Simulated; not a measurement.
## Charge state 0 of H_i (bond centre, by F) in InF3 (R-3c)

Aim: the structure, spin and electronic states of H_i (bond centre, by F) in InF3 (R-3c) with charge 0. The model is a cell of 64 host atoms with 1 H put in.

Calculated with an electronic-structure code; plane-wave PAW DFT, PBEsol; relaxation and single points of a defect supercell.

## 1. Starting point

The cell holds 65 atoms: 16 In, 48 F and 1 H. Its edges and angles: a = 11.500 Å, b = 11.500 Å, c = 11.500 Å, α = 55.9°, β = 55.9°, γ = 55.9°. It derives from InF3 (space group R-3c). Nearest the centre at fractional (0.276, 0.349, 0.688): H65 at 0.00 Å, F16 at 1.02 Å, In10 at 1.06 Å, F15 at 2.30 Å, F12 at 2.30 Å, F14 at 2.37 Å, F11 at 2.37 Å, In57 at 2.98 Å.

Known beforehand: the electronic dielectric constant, (2.34, 2.34, 2.39), and the static one, (6.02, 6.02, 6.89), from a response run on this crystal (DFPT, PBEsol) at that run's own cell.

The cell's shortest repeat is 10.8 Å.

The run is spin-polarised, with the moment locked to 1 μB.

## 2. Relaxing the atoms, PBEsol

Each atom starts 0.05 Å or so off its site in a random direction. Forces are taken at one point at (¼, ¼, ¼). The electron count is odd, so at least one spin is unpaired; this run locks the moment at 1 μB.

The input, q0_M1.relax/input.yaml:

```yaml
crystal:
  lattice:
    - [5.39353936, 3.1139614, 9.66800456]
    - [-5.39353936, 3.1139614, 9.66800456]
    - [0.0, -6.2279228, 9.66800456]
  atoms:
    - { symbol: In, position: [0.0, 0.0, 0.0] }
    - { symbol: In, position: [0.25, 0.25, 0.25] }
    - { symbol: F, position: [0.43667034, 0.125, 0.31332966] }
    - { symbol: F, position: [0.125, 0.31332966, 0.43667034] }
    - { symbol: F, position: [0.18667034, 0.06332966, 0.375] }
    - { symbol: F, position: [0.375, 0.18667034, 0.06332966] }
    - { symbol: F, position: [0.06332966, 0.375, 0.18667034] }
    - { symbol: F, position: [0.31332966, 0.43667034, 0.125] }
    - { symbol: In, position: [0.0, 0.0, 0.5] }
    - { symbol: In, position: [0.25, 0.25, 0.75] }
    - { symbol: F, position: [0.43667034, 0.125, 0.81332966] }
    - { symbol: F, position: [0.125, 0.31332966, 0.93667034] }
    - { symbol: F, position: [0.18667034, 0.06332966, 0.875] }
    - { symbol: F, position: [0.375, 0.18667034, 0.56332966] }
    - { symbol: F, position: [0.06332966, 0.375, 0.68667034] }
    - { symbol: F, position: [0.31332966, 0.43667034, 0.625] }
    - { symbol: In, position: [0.0, 0.5, 0.0] }
    - { symbol: In, position: [0.25, 0.75, 0.25] }
    - { symbol: F, position: [0.43667034, 0.625, 0.31332966] }
    - { symbol: F, position: [0.125, 0.81332966, 0.43667034] }
    - { symbol: F, position: [0.18667034, 0.56332966, 0.375] }
    - { symbol: F, position: [0.375, 0.68667034, 0.06332966] }
    - { symbol: F, position: [0.06332966, 0.875, 0.18667034] }
    - { symbol: F, position: [0.31332966, 0.93667034, 0.125] }
    - { symbol: In, position: [0.0, 0.5, 0.5] }
    - { symbol: In, position: [0.25, 0.75, 0.75] }
    - { symbol: F, position: [0.43667034, 0.625, 0.81332966] }
    - { symbol: F, position: [0.125, 0.81332966, 0.93667034] }
    - { symbol: F, position: [0.18667034, 0.56332966, 0.875] }
    - { symbol: F, position: [0.375, 0.68667034, 0.56332966] }
    - { symbol: F, position: [0.06332966, 0.875, 0.68667034] }
    - { symbol: F, position: [0.31332966, 0.93667034, 0.625] }
    - { symbol: In, position: [0.5, 0.0, 0.0] }
    - { symbol: In, position: [0.75, 0.25, 0.25] }
    - { symbol: F, position: [0.93667034, 0.125, 0.31332966] }
    - { symbol: F, position: [0.625, 0.31332966, 0.43667034] }
    - { symbol: F, position: [0.68667034, 0.06332966, 0.375] }
    - { symbol: F, position: [0.875, 0.18667034, 0.06332966] }
    - { symbol: F, position: [0.56332966, 0.375, 0.18667034] }
    - { symbol: F, position: [0.81332966, 0.43667034, 0.125] }
    - { symbol: In, position: [0.5, 0.0, 0.5] }
    - { symbol: In, position: [0.75, 0.25, 0.75] }
    - { symbol: F, position: [0.93667034, 0.125, 0.81332966] }
    - { symbol: F, position: [0.625, 0.31332966, 0.93667034] }
    - { symbol: F, position: [0.68667034, 0.06332966, 0.875] }
    - { symbol: F, position: [0.875, 0.18667034, 0.56332966] }
    - { symbol: F, position: [0.56332966, 0.375, 0.68667034] }
    - { symbol: F, position: [0.81332966, 0.43667034, 0.625] }
    - { symbol: In, position: [0.5, 0.5, 0.0] }
    - { symbol: In, position: [0.75, 0.75, 0.25] }
    - { symbol: F, position: [0.93667034, 0.625, 0.31332966] }
    - { symbol: F, position: [0.625, 0.81332966, 0.43667034] }
    - { symbol: F, position: [0.68667034, 0.56332966, 0.375] }
    - { symbol: F, position: [0.875, 0.68667034, 0.06332966] }
    - { symbol: F, position: [0.56332966, 0.875, 0.18667034] }
    - { symbol: F, position: [0.81332966, 0.93667034, 0.125] }
    - { symbol: In, position: [0.5, 0.5, 0.5] }
    - { symbol: In, position: [0.75, 0.75, 0.75] }
    - { symbol: F, position: [0.93667034, 0.625, 0.81332966] }
    - { symbol: F, position: [0.625, 0.81332966, 0.93667034] }
    - { symbol: F, position: [0.68667034, 0.56332966, 0.875] }
    - { symbol: F, position: [0.875, 0.68667034, 0.56332966] }
    - { symbol: F, position: [0.56332966, 0.875, 0.68667034] }
    - { symbol: F, position: [0.81332966, 0.93667034, 0.625] }
    - { symbol: H, position: [0.276073, 0.348927, 0.6875] }
  host:
    repeats: [2, 2, 2]
    atoms:
      - { symbol: In, position: [0.0, 0.0, 0.0] }
      - { symbol: In, position: [0.5, 0.5, 0.5] }
      # ... 6 more atoms of the perfect host
basis:
  ecutwfc: 420
  xc_grid: 2
hamiltonian:
  xc: pbesol
kpoints:
  mp_grid: { grid: [1, 1, 1], shift: [0.25, 0.25, 0.25] }
magnetization:
  spin_polarized: true
  initial_magnetization: 1
  spin_locking: { lock_magnetization: hard }
scf:
  occupations: { method: fixed }
  max_iter: 60
output:
  forces: true
  charged_corrections:
    epsilon: [2.34, 2.34, 2.39]
    static_epsilon: [6.02, 6.02, 6.89]
    defect_position: [0.276073, 0.348927, 0.6875]
relax:
  f_tol: 0.02
  max_steps: 80
  random_displacement: { amplitude: 0.05, seed: 1273 }
checkpoint:
  write: "../q0_M1.relax.run"
  compress: false
  write_wavefunctions: true
  write_every: 100000
```

The run is started by

```console
> dft run input.yaml --threads 4 --pin off --max-ram 7536MiB --backend cpu --events-out ev --progress --plain --runs-dir out
```

Numbers of over 12 decimals in the logs are rounded to 6 here.

Output:

```text
[... repeated set-up lines and file paths are left out, and long positions are rounded to six places ...]
Engine: dft, x86_64-unknown-linux-gnu
Pseudopotentials: kind: paw
Pseudopotential: In, paw, valence charge 13, recommended cutoff 420 eV (normal), In.paw
Pseudopotential: F, paw, valence charge 7, recommended cutoff 420 eV (normal), F.paw
Pseudopotential: H, paw, valence charge 1, recommended cutoff 420 eV (normal), H.paw
Functional definition: PBEsol
  exchange = pbesol_x
  correlation = pbesol_c
Crystal: 65 atoms, lattice volume = 974.261 Å³
Basis set: ecut = 420 eV, 19017 PW (Γ), exchange–correlation on 160×160×160 points (8 copies of the dense FFT grid, shifted against one another)
Bands: 338, of which v1, the nominal top of the filled ones, is band 273 counted from 1 (272 counted from 0)
Symmetry: 1 space group operations
k-points: 1
Non-local potential: In, projectors of the file, l = 0: 2, l = 1: 2, l = 2: 2, l = 3: 2
Non-local potential: F, projectors of the file, l = 0: 2, l = 1: 2, l = 2: 1
Non-local potential: H, projectors of the file, l = 0: 2, l = 1: 1
PAW form: soft (Blöchl's): semilocal exchange-correlation on the pseudo side does not see the compensation charge
PAW frozen core: In, regenerated for the run's functional, and the local potential with it (the file was generated under x = pbe(κ = 0.804, μ = 0.219515), c = pbe(β = 0.066725))
PAW frozen core: F, regenerated for the run's functional, and the local potential with it (the file was generated under x = pbe(κ = 0.804, μ = 0.219515), c = pbe(β = 0.066725))
PAW one-centre angular grid: In, 590 points (default); XC on 64 Gauss nodes
PAW one-centre angular grid: F, 110 points (default); XC on 64 Gauss nodes
PAW one-centre angular grid: H, 110 points (default); XC on 64 Gauss nodes
Initial density: superposition of atomic densities (chi_scale 0.1, normalization cell, long waves kept (reshape's long-wave potential 0.11 eV rms))
Starting moments: Σ|m| = 1 μB on 65 of 65 sites
Initial wavefunctions: pseudopotential atomic-orbital guess
Functional: x = pbesol(κ = 0.804, μ = 0.123457), c = pbesol(β = 0.046)
SCF iter   1: F=—  HF=-126889.450187 eV  |F-HF|=—  |Δ(HF+E_count)|=         —  Δρ=5.58e-2 (↑5.51e-2 ↓5.58e-2)  dr2=8.67e1  dr2_m=3.50e-2  M=1.000 μB ∫|m|=1.029 μB  β_m=0.30  ethr=3.10e-3  ⟨swp⟩=5.0  Hψ=2590  notcnv=0  defer=126
preconditioner: auto → Resta (q_TF=auto, 2.477 Å⁻¹)  ε∞=3.2  [insulator: Δε(μ)=1.111 eV  Ē_g=18.729 eV  n_scr=264 (ndim 8)  ℏωp=27.8 eV  f_vac=0.142  ε∞_Penn≈3.2]
spin=Collinear: Resta preconditioning applied to the charge; magnetization (m = ρ↑ − ρ↓) channel mixes plain (no charge-response kernel on spin).
SCF iter   2: F=—  HF=-126866.926568 eV  |F-HF|=—  |Δ(HF+E_count)|=    2.25e1  Δρ=2.91e-2 (↑2.84e-2 ↓2.91e-2)  dr2=2.61e1  dr2_m=2.68e-2  M=1.000 μB ∫|m|=1.037 μB  β_m=0.45  ethr=3.10e-3  ⟨swp⟩=3.0  Hψ=1292  notcnv=0  defer=127
SCF iter   3: F=—  HF=-126856.795946 eV  |F-HF|=—  |Δ(HF+E_count)|=    1.01e1  Δρ=6.98e-3 (↑6.75e-3 ↓6.98e-3)  dr2=2.19e0  dr2_m=2.77e-3  M=1.000 μB ∫|m|=1.054 μB  β_m=0.55  ethr=3.10e-3  ⟨swp⟩=3.0  Hψ=1027  notcnv=0  defer=121
SCF iter   4: F=—  HF=-126855.810773 eV  |F-HF|=—  |Δ(HF+E_count)|=   9.85e-1  Δρ=1.98e-3 (↑1.98e-3 ↓1.89e-3)  dr2=1.83e-1  dr2_m=7.53e-4  M=1.000 μB ∫|m|=1.066 μB  β_m=0.71  ethr=4.01e-4  ⟨swp⟩=2.5  Hψ=1181  notcnv=0  defer=127
SCF iter   5: F=—  HF=-126855.810547 eV  |F-HF|=—  |Δ(HF+E_count)|=   2.26e-4  Δρ=9.28e-4 (↑9.28e-4 ↓8.19e-4)  dr2=2.76e-2  dr2_m=1.95e-4  M=1.000 μB ∫|m|=1.073 μB  β_m=0.72  ethr=3.36e-5  ⟨swp⟩=3.0  Hψ=1113  notcnv=0  defer=127
SCF iter   6: F=—  HF=-126855.815951 eV  |F-HF|=—  |Δ(HF+E_count)|=   5.40e-3  Δρ=4.83e-4 (↑4.83e-4 ↓4.39e-4)  dr2=6.82e-3  dr2_m=3.71e-5  M=1.000 μB ∫|m|=1.072 μB  β_m=0.74  ethr=5.07e-6  ⟨swp⟩=3.0  Hψ=1482  notcnv=0  defer=127
SCF iter   7: F=—  HF=-126855.819143 eV  |F-HF|=—  |Δ(HF+E_count)|=   3.19e-3  Δρ=1.32e-4 (↑1.32e-4 ↓1.13e-4)  dr2=7.91e-4  dr2_m=1.42e-5  M=1.000 μB ∫|m|=1.073 μB  β_m=0.73  ethr=1.25e-6  ⟨swp⟩=2.0  Hψ=1251  notcnv=0  defer=127
SCF iter   8: F=—  HF=-126855.819935 eV  |F-HF|=—  |Δ(HF+E_count)|=   7.92e-4  Δρ=4.32e-5 (↑4.26e-5 ↓4.32e-5)  dr2=7.79e-5  dr2_m=1.27e-7  M=1.000 μB ∫|m|=1.073 μB  β_m=0.83  ethr=1.45e-7  ⟨swp⟩=2.0  Hψ=1108  notcnv=0  defer=127
SCF iter   9: F=—  HF=-126855.820123 eV  |F-HF|=—  |Δ(HF+E_count)|=   1.88e-4  Δρ=3.23e-5 (↑3.17e-5 ↓3.23e-5)  dr2=2.54e-5  dr2_m=4.45e-8  M=1.000 μB ∫|m|=1.073 μB  β_m=0.70  ethr=1.43e-8  ⟨swp⟩=3.0  Hψ=1107  notcnv=0  defer=127
SCF iter  10: F=-126855.820132 eV  HF=-126855.820129 eV  |F-HF|=2.72e-6  |Δ(HF+E_count)|=   6.37e-6  Δρ=8.22e-6 (↑8.22e-6 ↓7.76e-6)  dr2=1.72e-6  dr2_m=3.67e-9  M=1.000 μB ∫|m|=1.073 μB  ethr=1.83e-9  ⟨swp⟩=4.0  Hψ=2211  notcnv=0
SCF 1 converged in 10 iterations: F = -126855.820132 eV  dr2 = 1.72e-6
  greatest PAW one-centre occupation: 1.000 electrons in one spin orbital (limit 2), on the In atom at site 9 (counted from 0), in its partial waves of l = 2
relax step   1: F+E_penalty+E_count = -126855.82013202 eV  Δ(F+E_penalty+E_count) = +0.000e0 eV  max|allowed force component| = 2.967e1 eV/Å  Δτ_max = 0.0000 Å  (10 SCF iters, dr2 threshold 1.00e-5 eV, accepted)
[... the SCF cycles and remarks between the steps are left out from here to the last step ...]
relax step   2: F+E_penalty+E_count = -126863.53669169 eV  Δ(F+E_penalty+E_count) = -7.717e0 eV  max|allowed force component| = 9.356e0 eV/Å  Δτ_max = 0.1690 Å  (7 SCF iters, dr2 threshold 1.00e-4 eV, accepted)
relax step   3: F+E_penalty+E_count = -126865.80478678 eV  Δ(F+E_penalty+E_count) = -2.268e0 eV  max|allowed force component| = 3.136e0 eV/Å  Δτ_max = 0.1991 Å  (6 SCF iters, dr2 threshold 1.00e-4 eV, accepted)
relax step   4: F+E_penalty+E_count = -126866.51703020 eV  Δ(F+E_penalty+E_count) = -7.122e-1 eV  max|allowed force component| = 1.399e0 eV/Å  Δτ_max = 0.1948 Å  (6 SCF iters, dr2 threshold 1.00e-4 eV, accepted)
relax step   5: F+E_penalty+E_count = -126866.73587164 eV  Δ(F+E_penalty+E_count) = -2.188e-1 eV  max|allowed force component| = 9.284e-1 eV/Å  Δτ_max = 0.1940 Å  (6 SCF iters, dr2 threshold 1.00e-4 eV, accepted)
relax step   6: F+E_penalty+E_count = -126866.84536578 eV  Δ(F+E_penalty+E_count) = -1.095e-1 eV  max|allowed force component| = 4.390e-1 eV/Å  Δτ_max = 0.2000 Å  (6 SCF iters, dr2 threshold 1.00e-4 eV, accepted)
relax step   7: F+E_penalty+E_count = -126866.93168965 eV  Δ(F+E_penalty+E_count) = -8.632e-2 eV  max|allowed force component| = 2.632e-1 eV/Å  Δτ_max = 0.1946 Å  (6 SCF iters, dr2 threshold 4.31e-5 eV, accepted)
relax step   8: F+E_penalty+E_count = -126867.03295961 eV  Δ(F+E_penalty+E_count) = -1.013e-1 eV  max|allowed force component| = 6.275e-1 eV/Å  Δτ_max = 0.1970 Å  (6 SCF iters, dr2 threshold 1.55e-5 eV, accepted)
relax step   9: F+E_penalty+E_count = -126867.17636966 eV  Δ(F+E_penalty+E_count) = -1.434e-1 eV  max|allowed force component| = 5.080e-1 eV/Å  Δτ_max = 0.1947 Å  (5 SCF iters, dr2 threshold 1.00e-4 eV, accepted)
relax step  10: F+E_penalty+E_count = -126867.34156372 eV  Δ(F+E_penalty+E_count) = -1.652e-1 eV  max|allowed force component| = 1.862e0 eV/Å  Δτ_max = 0.1959 Å  (6 SCF iters, dr2 threshold 1.00e-4 eV, accepted)
relax step  11: F+E_penalty+E_count = -126867.52388271 eV  Δ(F+E_penalty+E_count) = -1.823e-1 eV  max|allowed force component| = 1.513e0 eV/Å  Δτ_max = 0.2000 Å  (6 SCF iters, dr2 threshold 1.00e-4 eV, accepted)
relax step  12: F+E_penalty+E_count = -126867.75461687 eV  Δ(F+E_penalty+E_count) = -2.307e-1 eV  max|allowed force component| = 1.134e0 eV/Å  Δτ_max = 0.1943 Å  (5 SCF iters, dr2 threshold 1.00e-4 eV, accepted)
relax step  13: F+E_penalty+E_count = -126867.97141384 eV  Δ(F+E_penalty+E_count) = -2.168e-1 eV  max|allowed force component| = 4.397e-1 eV/Å  Δτ_max = 0.1966 Å  (6 SCF iters, dr2 threshold 1.00e-4 eV, accepted)
relax step  14: F+E_penalty+E_count = -126868.11553031 eV  Δ(F+E_penalty+E_count) = -1.441e-1 eV  max|allowed force component| = 2.737e-1 eV/Å  Δτ_max = 0.2000 Å  (6 SCF iters, dr2 threshold 2.91e-5 eV, accepted)
relax step  15: F+E_penalty+E_count = -126868.17936417 eV  Δ(F+E_penalty+E_count) = -6.383e-2 eV  max|allowed force component| = 1.660e-1 eV/Å  Δτ_max = 0.1949 Å  (7 SCF iters, dr2 threshold 1.13e-5 eV, accepted)
relax step  16: F+E_penalty+E_count = -126868.20171231 eV  Δ(F+E_penalty+E_count) = -2.235e-2 eV  max|allowed force component| = 3.809e-2 eV/Å  Δτ_max = 0.1193 Å  (6 SCF iters, dr2 threshold 1.01e-5 eV, accepted)
SCF iter   1: F=—  HF=-126868.204279 eV  |F-HF|=—  |Δ(HF+E_count)|=         —  Δρ=5.63e-4 (↑5.61e-4 ↓5.63e-4)  dr2=4.95e-3  dr2_m=2.77e-6  M=1.000 μB ∫|m|=1.097 μB  β_m=0.30  ethr=7.92e-6  ⟨swp⟩=5.0  Hψ=1524  notcnv=0  defer=127
SCF iter   2: F=—  HF=-126868.203135 eV  |F-HF|=—  |Δ(HF+E_count)|=   1.14e-3  Δρ=3.63e-4 (↑3.61e-4 ↓3.63e-4)  dr2=1.86e-3  dr2_m=1.36e-6  M=1.000 μB ∫|m|=1.097 μB  β_m=0.53  ethr=9.09e-7  ⟨swp⟩=2.0  Hψ=972  notcnv=0  defer=127
SCF iter   3: F=—  HF=-126868.202603 eV  |F-HF|=—  |Δ(HF+E_count)|=   5.32e-4  Δρ=5.40e-5 (↑5.40e-5 ↓5.39e-5)  dr2=3.21e-5  dr2_m=8.84e-8  M=1.000 μB ∫|m|=1.097 μB  β_m=0.66  ethr=3.41e-7  ⟨swp⟩=2.0  Hψ=1025  notcnv=0  defer=120
SCF iter   4: F=—  HF=-126868.202235 eV  |F-HF|=—  |Δ(HF+E_count)|=   3.68e-4  Δρ=1.85e-5 (↑1.85e-5 ↓1.85e-5)  dr2=8.80e-6  dr2_m=5.60e-9  M=1.000 μB ∫|m|=1.097 μB  β_m=0.65  ethr=5.90e-9  ⟨swp⟩=3.0  Hψ=1106  notcnv=0  defer=116
SCF iter   5: F=—  HF=-126868.202236 eV  |F-HF|=—  |Δ(HF+E_count)|=   8.96e-7  Δρ=5.21e-6 (↑5.21e-6 ↓5.10e-6)  dr2=1.11e-6  dr2_m=7.21e-10  M=1.000 μB ∫|m|=1.097 μB  β_m=0.73  ethr=1.62e-9  ⟨swp⟩=2.0  Hψ=1105  notcnv=0  defer=116
SCF iter   6: F=—  HF=-126868.202237 eV  |F-HF|=—  |Δ(HF+E_count)|=   3.80e-7  Δρ=2.26e-6 (↑2.23e-6 ↓2.26e-6)  dr2=1.94e-7  dr2_m=5.32e-11  M=1.000 μB ∫|m|=1.097 μB  β_m=0.75  ethr=2.04e-10  ⟨swp⟩=2.0  Hψ=1104  notcnv=0  defer=116
SCF iter   7: F=-126868.202237 eV  HF=-126868.202237 eV  |F-HF|=4.53e-9  |Δ(HF+E_count)|=   1.27e-7  Δρ=1.22e-6 (↑1.22e-6 ↓1.22e-6)  dr2=4.28e-8  dr2_m=8.51e-12  M=1.000 μB ∫|m|=1.097 μB  ethr=1.83e-11  ⟨swp⟩=4.0  Hψ=1898  notcnv=0
SCF 17 converged in 7 iterations: F = -126868.202237 eV  dr2 = 4.28e-8
relax step  17: F+E_penalty+E_count = -126868.20223688 eV  Δ(F+E_penalty+E_count) = -5.246e-4 eV  max|allowed force component| = 4.045e-3 eV/Å  Δτ_max = 0.0173 Å  (7 SCF iters, accepted)
NSCF: frozen V_eff on 1 k-points
the band table was solved once a step of the walk had ended and its energy, with any forces and stress, was formed, with the checks that follow a solve (2766 applications of the Hamiltonian). They found nothing against the state; [...]
SCF converged after 7 iterations
Stability checked in part: among states of this total moment the steps that led to this state did not find it unstable. No probe was made; neither looks for a lower state of another moment (fixed_total_moment; see scf.lower_state_search)
Magnetization: 1.0000 μB (273.0000 up, 272.0000 down)
Absolute magnetization: 1.0437 μB (∫|ρ↑−ρ↓|, with the PAW one-centre terms)
Spin contamination: 0.0001 ħ² per cell (⟨S²⟩ above its minimum at these occupations)
Per-site moments (μB) at R_I (Å): [(0.00809767, 0.854052), (0.00818956, 0.858638), (0.00396167, 0.857755), [... 62 left out ...]
Free energy (F): -126868.202237 eV
Harris-Foulkes:  -126868.202237 eV  (|F-HF|=4.53e-9)
Internal energy: -126868.202237 eV  (E = F + TS)
E sigma→0 (E₀):  -126868.202237 eV
Fermi energy:    5.190083 (↑ 5.190083, ↓ 0.986784) eV
--- Per-component energies (eV) ---
  E_band       = -3403.905637
  E_kinetic    = 13811.052902
  E_local      = -52747.434953  (includes V_loc(G=0)·N_el)
  E_nonlocal   = 9526.695471
  E_hartree    = 20299.698464
  E_xc         = -7132.901987
  E_vxc        = -6397.958338  (∫ρ·V_xc dr)
  E_paw        = -74768.798622  (= ΣΔE_a)
  E_vpaw       = -8195.753210  (= ΣTr[D̂ρ^β])
  E_aug_tail   = 0.097159  (compensation charges beyond the density's cutoff)
  E_ewald      = -35862.422359
  E_core_change = 5.811687  (= ΣΔE_core)
  E_smearing   = -0.000000  (= −TS)
  E_closure    = 0.000000  (closes the sum)
  Σ components = -126868.202237   (vs F -126868.202237, Δ=0.00e0)
--- Forces (eV/Å), atoms counted from 1 ---
  atom   1  In    -0.00027196    -0.00054880     0.00021975
  atom   2  In    -0.00082581     0.00026985     0.00192433
  [... 7 atoms left out ...]
  atom  10  In    -0.00136000     0.00242646    -0.00140407
  atom  11  F      0.00029180     0.00013530     0.00069639
  atom  12  F     -0.00104665    -0.00047742     0.00053783
  atom  13  F     -0.00027667    -0.00034758    -0.00040311
  atom  14  F     -0.00007544     0.00043844    -0.00156152
  atom  15  F      0.00018683     0.00085628    -0.00018364
  atom  16  F      0.00107800     0.00070832    -0.00097601
  [... 19 atoms left out ...]
  atom  36  F      0.00107791    -0.00035565     0.00066368
  [... 20 atoms left out ...]
  atom  57  In    -0.00234015    -0.00028644    -0.00404380
  [... 7 atoms left out ...]
  atom  65  H     -0.00089770     0.00306335    -0.00211944
  max |Σ_I F_I| component: 9.82e-5 eV/Å
--- Band table (eV) ---
  k-point 0 ↑: bands = ["-20.9496", "-19.9386", "-19.1726", "-19.0793", [... 330 left out ...] "14.7755", "14.9207", "14.9549", "15.0087"]
  k-point 0 ↓: bands = ["-20.9413", "-19.9302", "-19.1615", "-19.0680", [... 330 left out ...] "14.8179", "14.9533", "14.9957", "15.0517"]
--- Relaxed structure (17 steps of the walk, 17 accepted, 0 SCFs on fresh bases) ---
  F+E_penalty+E_count = -126868.20223688 eV   max|allowed force component| = 4.045e-3 eV/Å
  atoms:
    - { symbol: In, position: [-0.001964, -0.007378, 0.005790] }
    - { symbol: In, position: [0.251645, 0.248896, 0.252482] }
    [... 7 atoms left out ...]
    - { symbol: In, position: [0.248575, 0.231154, 0.763032] }
    - { symbol: F, position: [0.439466, 0.132770, 0.810799] }
    - { symbol: F, position: [0.130072, 0.312227, 0.934543] }
    - { symbol: F, position: [0.193830, 0.041224, 0.887922] }
    - { symbol: F, position: [0.373221, 0.180947, 0.569286] }
    - { symbol: F, position: [0.063336, 0.365834, 0.694223] }
    - { symbol: F, position: [0.302639, 0.444367, 0.591917] }
    [... 19 atoms left out ...]
    - { symbol: F, position: [0.620646, 0.311116, 0.439561] }
    [... 20 atoms left out ...]
    - { symbol: In, position: [0.510759, 0.499303, 0.494777] }
    [... 7 atoms left out ...]
    - { symbol: H, position: [0.250721, 0.497141, 0.503606] }
```

Run time: 3.3 min. Hardware: 4 threads of Intel Xeon 6975P-C (Granite Rapids), shared host; peak memory 3.7 GiB; 13 min of CPU time.

The steps of the relaxation:

```tsv
step	energy less that of the first step (eV)	largest force component (eV/Å)
1	0.0000	29.6748
2	-7.7166	9.3561
3	-9.9847	3.1361
4	-10.6969	1.3990
5	-10.9157	0.9284
6	-11.0252	0.4390
7	-11.1116	0.2632
8	-11.2128	0.6275
9	-11.3562	0.5080
10	-11.5214	1.8620
11	-11.7038	1.5130
12	-11.9345	1.1339
13	-12.1513	0.4397
14	-12.2954	0.2737
15	-12.3592	0.1660
16	-12.3816	0.0381
17	-12.3821	0.0040
```

The atoms that moved most (Å, from the sites as typed, ahead of the random displacement, the mean shift of all atoms taken out):

```tsv
atom	dx	dy	dz	length
H65	-0.941	1.531	-0.592	1.892
F21	0.132	-0.250	0.373	0.468
F16	-0.105	0.200	-0.351	0.417
F13	0.153	-0.124	-0.022	0.198
In10	0.089	-0.141	-0.072	0.182
F24	-0.121	0.076	0.041	0.149
In18	-0.058	0.092	0.092	0.143
F23	0.062	-0.100	-0.056	0.130
```

The largest force component ends at 0.0040 eV/Å, within the tolerance of 0.02 eV/Å. The energy fell by 12.38 eV, counted from the randomly displaced start.

Neighbours of H65 at the end:

```tsv
atom	distance (Å)
F16	1.157
F21	1.160
F15	2.525
F19	2.526
In10	2.835
In18	2.837
F20	2.855
F14	2.856
```

Among the atoms that came to bonding distance: F21–H65 1.16 Å (from 3.38).

(Part 1 of 2 ends here.)

[Logs are printed without paths, hosts, clocks, repeated set-up lines and the standing remarks that a program may print on its own settings, such as how far it seeks lower states.]

[Hosts, paths, dates, database ids (printed as entryN), source tags and the programs' standing remarks are cut or masked in the printed files.]

[A defect's name tells the site on which it was built; relaxed atoms can leave that site.]

[For some hosts the program warned that the k-mesh of the response run may be too coarse for force constants and the static dielectric constant; such warnings are not shown here.]
